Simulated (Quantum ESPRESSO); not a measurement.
# Calculated records

**Angle-resolved view of monolayer P, strain +3 %**

The cell holds 4 atoms: 4 P. Cell: a = 4.511 Å, b = 3.416 Å, c = 17.131 Å, α = 90.0°, β = 90.0°, γ = 90.0°. It derives from P. How the cell was made: sheets cut from a layered crystal; 1 sheet; biaxial strain (%): 3.; then relaxed. Regions: L1, 2 atoms (2 P); L2, 2 atoms (2 P). Vacuum lies along c.

| Item | Value |
| --- | --- |
| method | DFT, PBEsol, plane waves, ultrasoft GBRV pseudopotentials, scalar-relativistic |
| program | Quantum ESPRESSO 7.5 |
| settings of one run | cutoff 544.2 eV, 6×8×1 k-mesh, fd occupations, smearing width 0.02 eV, gbrv-pbesol-1.5, 18 bands, photon energies (21.2, 100, 1486.7, 8047.8, 9251.7) eV, gaussian fwhm 0.1 eV, lorentzian fwhm at zero 0.05 eV, lorentzian slope 0.08 eV per eV, sample temperature 300 K, light unpolarised, analyser angle 60 deg from the beam (unpolarised) or the polarisation (linear), emission gaussian fwhm 0.8 eV, emission angle 60 deg from the normal, DOS method Gaussian |
| notes | The affinity uses the Kohn–Sham gap, which is too small, so the true affinity is lower and the true ionisation potential usually higher. |
| ionisation potential | 5.02 eV |
| electron affinity (Kohn–Sham) | 4.00 eV |

The valence top of monolayer P, strain +3 % lies 5.02 eV below the vacuum and the lowest empty level 4.00 eV. The gap on the path is direct at Γ.

Wall times in the study that this comes from, which may hold more runs than are used here (P, 4 atoms, cutoff 544.2 eV), on shared hosts:

| program | run | level | k-mesh | hardware | wall time |
| --- | --- | --- | --- | --- | --- |
| Quantum ESPRESSO's pw.x | relaxation of atoms | PBEsol+D3(BJ) | 6×6×1 | 4 MPI ranks of Arm Neoverse V1 | 78 s |
| Quantum ESPRESSO's pw.x | SCF | PBEsol | 6×8×1 | 4 MPI ranks of Arm Neoverse V1 | 24 s |
| Quantum ESPRESSO's pp.x and average.x | post-processing | PBEsol | 6×8×1 | 1 thread of Arm Neoverse V1 | 1.7 s |
| Quantum ESPRESSO's projwfc.x | projections | PBEsol | 6×8×1 | 4 MPI ranks of Arm Neoverse V1 | 0.93 s |
| Quantum ESPRESSO's pw.x | bands at fixed density | PBEsol | – | 4 MPI ranks of Arm Neoverse V1 | 69 s |

Each time is that of one step. Some steps read the files of earlier runs, which need not all be listed here.

[Hosts, paths, dates, database ids (printed as entryN), source tags and the programs' standing remarks are cut or masked in the printed files.]

[Maps of the electrostatic potential energy from the unnamed code leave out the sawtooth potential of an applied field or a dipole correction, so their vacuum need not be flat; work functions include it.]
